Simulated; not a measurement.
# Second-order optical response of AgI (Iodargyrite)

Aim: the second-order susceptibility of AgI (Iodargyrite), which has no centre of inversion. The cell comes from an older database entry, whose edges can differ from later determinations, mostly by under a per cent.

Main program and level: unnamed code; DFT, PBE, plane-wave PAW, default files, scalar-relativistic, independent-particle optical response without local fields.

The database entry behind the starting cell is an old determination (1935), so it need not match the best structure at ambient conditions.

## 1. Starting point

Symmetry: P6_3mc, No. 186, hexagonal system. Conventional cell: a = 4.590 Å, b = 4.590 Å, c = 7.520 Å, α = 90.00°, β = 90.00°, γ = 120.00°. I has 4 Ag at 2.78 to 2.82 Å nearest. Nearest to Ag lie 4 I at 2.78 to 2.82 Å. Farther neighbours and most contacts between anions are not listed.

## 2. Ground state and bands

The self-consistent density comes first; it also tells whether there is a gap, which decides the occupations and the need for a Drude term.

This step: DFT, PBE, plane-wave PAW, default files, scalar-relativistic, ground state.

Input file input.yaml:

```yaml
crystal:
  lattice:
    - [4.59, 0.0, 0.0]
    - [-2.295, 3.9750566034, 0.0]
    - [0.0, 0.0, 7.52]
  atoms:
    - { symbol: I, position: [0.3333333333, 0.6666666667, 0.5] }
    - { symbol: I, position: [0.6666666667, 0.3333333333, 0.0] }
    - { symbol: Ag, position: [0.3333333333, 0.6666666667, 0.13] }
    - { symbol: Ag, position: [0.6666666667, 0.3333333333, 0.63] }
kpoints:
  mp_grid: { grid: [6, 6, 3] }
  band_path:
    path:
      - [[0.0, 0.0, 0.0], [0.5, 0.0, 0.0], [0.33333333, 0.33333333, 0.0], [0.0, 0.0, 0.0], [0.0, 0.0, 0.5], [0.5, 0.0, 0.5], [0.33333333, 0.33333333, 0.5], [0.0, 0.0, 0.5]]
      - [[0.5, 0.0, 0.5], [0.5, 0.0, 0.0]]
      - [[0.33333333, 0.33333333, 0.0], [0.33333333, 0.33333333, 0.5]]
    npoints: 6
scf:
  occupations: { method: fermi_dirac, width: 0.05 }
  n_extra_bands: 8
hamiltonian:
  xc: pbe
  pseudopotentials: { kind: paw }
output:
  forces: true
  stress: true
  populations: true
  write_bands: true
  write_density: true
  write_potential: true
  elf: true
  volumetric_format: npy
```

The run is started by

```
$ dft run input.yaml --threads 4 --pin off --max-ram 8192MiB --backend cpu --events-out ev --progress --plain --runs-dir out
```

Numbers of over 12 decimals in the logs are rounded to 6 here.

Log:

```text
[...]
Crystal: 4 atoms, lattice volume = 137.206 Å³
Basis set: ecut = 420 eV, 2731 PW (Γ), exchange–correlation on 64×64×108 points (8 copies of the dense FFT grid, shifted against one another)
Bands: 44, of which v1, the nominal top of the filled ones, is band 36 counted from 1 (35 counted from 0)
[...]
Space group: P63mc (ITA 186), of the structure as read, at distance tolerance 5.2e-5 Å
k-points: 14 of 108 (time reversal used)
[...]
preconditioner: auto → Resta (q_TF=auto, 2.450 Å⁻¹)  ε∞=4.9  [insulator: Δε(μ)=1.371 eV  Ē_g=9.638 eV  σ=0.050 eV  W_gap=1.00  n_scr=34 (ndim 8)  ℏωp=19.0 eV  f_vac=0.219  D(μ)=0.00/eV (n_scr^D=0)  ε∞_Penn≈4.9]
[...]
SCF 1 converged in 7 iterations: F = -30207.962303 eV  dr2 = 5.12e-8
[...]
SCF converged after 7 iterations
Free energy (F): -30207.962303 eV
[...]
Fermi energy:    7.487984 eV
[...]
```

Run time: 7.4 s. Hardware: 4 threads of Arm Neoverse V1, shared host; peak memory 0.57 GiB.

Numbers from this step:

| Property | Result |
| --- | --- |
| free energy | -30207.9623 eV |
| Fermi energy | 7.488 eV |
| gap by band count | 1.376 eV |
| electrons | 72 |
| symmetry operations | 12 |
| pressure | 1.830 GPa |
| volume | 137.2 Å³ |
| gap on the path | 1.376 eV |
| least direct gap on the path | 1.376 eV |

There is a gap, 1.38 eV on the path. The cell is left with a pressure of 1.8 GPa and forces up to 0.08 eV/Å, as it stands unrelaxed at this level.

## 3. Spectrum

The spectrum is a sum over vertical transitions between filled and empty bands at the fixed density, so many empty bands are needed.

This step: DFT, PBE, plane-wave PAW, default files, scalar-relativistic, independent-particle optical response without local fields.

input.yaml, the sections that differ from step 2:

```yaml
kpoints:
  mp_grid: { grid: [6, 6, 3] }
scf:
  occupations: { method: fixed }
output:
  optics:
    e_range: [0, 20]
    de: 0.05
    sigma: 0.1
    nscf_kmesh: { grid: [9, 9, 4] }
    bands: { spectra_wanted_up_to: 20 }
# crystal, hamiltonian: as in step 2
```

Log:

```text
[...]
Crystal: 4 atoms, lattice volume = 137.206 Å³
Basis set: ecut = 420 eV, 2731 PW (Γ)
Bands: 44, of which v1, the nominal top of the filled ones, is band 36 counted from 1 (35 counted from 0)
Symmetry: 12 space group operations
[...]
k-points: 14 of 108 (time reversal used)
[...]
SCF iter   1: F=—  HF=-30207.961436 eV  |F-HF|=—  |Δ(HF+E_count)|=         —  Δρ=9.40e-4  dr2=2.10e-3  ethr=1.77e-3  ⟨swp⟩=5.1  Hψ=2070  notcnv=0  defer=80
[...]
SCF iter  11: F=-30207.962313 eV  HF=-30207.962313 eV  |F-HF|=7.28e-12  |Δ(HF+E_count)|=  2.91e-11  Δρ=5.89e-8  dr2=4.93e-12  ethr=1.00e-12  ⟨swp⟩=12.5  Hψ=2894  notcnv=0
SCF 1 converged in 11 iterations: F = -30207.962313 eV  dr2 = 4.93e-12
[...]
NSCF: frozen V_eff on 36 k-points
[...]
output.optics: what the bands over the 99 summed would add to eps1, eps2 and the energy-loss function is held between a lower and an upper bound (8 Lanczos steps). eps1, eps2 and their loss function (loss_summed_bands) are given on every row as the summed bands alone make them. Along an axis, on a row where the two bounds hold the loss function to about 1 % of the greater of itself and 0.5 % of |1/eps|, its cell (loss_completed) is given, with the completed eps1 and eps2 that it is formed of (a cell that is left empty reads nan in the table and null in the record). The two bounds hold it so along every axis on all 401 rows up to 20.000 eV. [rest of the remark cut]
SCF converged after 11 iterations
Free energy (F): -30207.962313 eV
[...]
Internal energy: -30207.962313 eV  (E = F + TS)
E sigma→0 (E₀):  -30207.962313 eV
Fermi energy:    6.773353 eV
[...]
--- Band table (eV; the first three rows and the last of 14) ---
  k-point 0: bands = [... 32 lower, 6.0271, 6.7389, 6.7734, 6.7734, 8.1490, 9.4685, 12.5603, 12.5603, ... 4 higher]
  k-point 1: bands = [... 32 lower, 6.2051, 6.2051, 6.5773, 6.5773, 9.1032, 9.5292, 12.2681, 12.6924, ... 4 higher]
  k-point 2: bands = [... 32 lower, 5.7576, 5.9751, 6.5604, 6.6127, 9.0176, 10.1479, 11.9580, 12.8308, ... 4 higher]
  k-point 13: bands = [... 32 lower, 4.5645, 5.1883, 5.5466, 5.5466, 10.8651, 10.8651, 11.7752, 12.8281, ... 4 higher]
```

Run time: 2.5 min. Hardware: 4 threads; peak memory 1.8 GiB; 9.7 min of CPU time.

This step gave:

| Quantity | Value |
| --- | --- |
| electronic dielectric constant ε∞, mean over x, y and z (by symmetry where fewer were run) | 5.652 |
| absorption onset, first axis (α over 10⁴ cm⁻¹, or the direct gap if that lies higher) | 1.421 eV |
| main peak of Im epsilon, first axis | 6.070 eV |
| photocurrent from vertical transitions in a film 500 nm thick on a perfect mirror (two passes), AM1.5G, no front reflection, all carriers collected | 31.31 mA/cm² |
| least direct gap on the mesh | 1.376 eV |
| bands summed | 99 |
| spectra valid up to | 29.54 eV |
| program's estimate of the k-sum error in Im epsilon | 0.04 % |
| electrons in the f-sum | 42.21 |

The Im ε has structure finer than the step of the table below, so its rows give means over 0.5 eV, whole bins alone (the curve runs from 0 to 20 eV). Peaks (eV: height): E ∥ x or y 6.05: 9.67, 7.05: 8.13; E ∥ z 4.15: 6.58, 6.15: 9.90, 7.15: 8.33.

Im ε against photon energy; means over each step:

```csv
photon energy (eV),E ∥ x or y,E ∥ z
1.0,7.4e-4,2.3e-4
1.5,0.521,0.507
2.0,1.03,1.16
2.5,1.20,1.37
3.0,1.52,1.65
3.5,2.76,2.29
4.0,4.29,5.02
4.5,4.31,5.71
5.0,4.27,4.48
5.5,4.93,4.52
6.0,8.27,8.39
6.5,7.32,6.73
7.0,7.82,7.78
7.5,6.41,6.64
8.0,4.46,4.34
8.5,2.53,2.71
9.0,2.92,3.19
9.5,2.15,2.41
10.0,1.88,1.70
10.5,1.68,1.58
11.0,1.40,1.19
11.5,1.26,1.13
12.0,0.990,1.01
12.5,0.963,0.932
13.0,0.959,0.918
13.5,0.838,0.823
14.0,0.908,0.971
14.5,0.950,1.06
15.0,1.07,1.11
15.5,0.933,0.876
16.0,0.909,0.869
16.5,0.809,0.753
17.0,0.708,0.650
17.5,0.613,0.620
18.0,0.544,0.555
18.5,0.560,0.580
19.0,0.581,0.580
19.5,0.559,0.495
```

## 4. Second-order susceptibility

The static χ(2) follows from first-order wave functions by the 2n+1 theorem, local fields included.

This step: DFT, PBE, plane-wave PAW, default files, scalar-relativistic, static second-order response by perturbation theory.

Changes to input.yaml since step 3:

```diff
@@ -17,8 +17,3 @@
   pseudopotentials: { kind: paw }
-output:
-  optics:
-    e_range: [0, 20]
-    de: 0.05
-    sigma: 0.1
-    nscf_kmesh: { grid: [9, 9, 4] }
-    bands: { spectra_wanted_up_to: 20 }
+dielectric:
+  raman: true
```

Log:

```text
[...]
Crystal: 4 atoms, lattice volume = 137.206 Å³
Basis set: ecut = 420 eV, 2731 PW (Γ), exchange–correlation on 64×64×108 points (8 copies of the dense FFT grid, shifted against one another)
Bands: 44, of which v1, the nominal top of the filled ones, is band 36 counted from 1 (35 counted from 0)
[...]
k-points: 34 of 108 (irreducible under 2 space group operations, time reversal used)
[...]
SCF 1 converged in 10 iterations: F = -30207.962303 eV  dr2 = 2.14e-11
[...]
DFPT response loops at Γ: preconditioner auto → none (the input reference at scf.mixing.eps_inf says where Resta's filter doesn't serve); β = 0.50; Broyden in place of MSR1
[...]
Bands: 37, of which v1, the nominal top of the filled ones, is band 36 counted from 1 (35 counted from 0)
k-points: 90
[...]
SCF 1 converged in 8 iterations: F = -30207.908735 eV  dr2 = 1.20e-11
[...]
SCF converged after 10 iterations
Free energy (F): -30207.962303 eV
[...]
Fermi energy:    6.773354 eV
[...]
ε∞ (high-frequency dielectric tensor):
[...]
solved inside a basis spanned on kpoints, on 10×10×6 k-points transformed towards the longest dipole: ε∞ is read to err by 2.1e-2, Z* by 2.2e-2 e (field_mesh: kpoints solves on kpoints); Z* is corrected for what the basis lacks
[...]
```

Run time: 17 min. Hardware: 4 threads; peak memory 2.5 GiB; 66 min of CPU time.

This step gave:

```
largest chi(2) component at low energy : 5.832 pm/V
```

Static second-order susceptibility; symmetry ties some of these components together. Chi2, by row:

```csv
component,χ(2) (pm/V),d (pm/V)
xxz,-5.83,-2.92
yyz,-5.83,-2.92
zzz,4.74,2.37
```

## 5. Results

```
gap on the path                                                                                                                                     : 1.38 eV
least direct gap on the path                                                                                                                        : 1.38 eV
electronic dielectric constant ε∞, mean over x, y and z (by symmetry where fewer were run) (independent particles)                                  : 5.65
absorption onset, first axis (α over 10⁴ cm⁻¹, or the direct gap if that lies higher)                                                               : 1.42 eV
main peak of Im epsilon, first axis                                                                                                                 : 6.07 eV
photocurrent from vertical transitions in a film 500 nm thick on a perfect mirror (two passes), AM1.5G, no front reflection, all carriers collected : 31.3 mA/cm²
largest chi(2) component at low energy (second-order susceptibility)                                                                                : 5.83 pm/V
```

In words: The largest component at low energy is 5.83 pm/V. In the base spectrum excitons and phonon-assisted transitions are missing, and so are local fields; PBE gaps are as a rule too small, which pulls the onset down and ε∞ up. In the base run ε includes the program's bounded estimate of what the bands above those summed add. Spin-orbit coupling is left out although heavy atoms are present. Besides steps told in other documents, this task had 1 step that ran out of time; those not told in a step above aren't shown.

[Logs are printed without paths, hosts, clocks, repeated set-up lines and the standing remarks that a program may print on its own settings, such as how far it seeks lower states.]

[Hosts, paths, dates, database ids (printed as entryN), source tags and the programs' standing remarks are cut or masked in the printed files.]
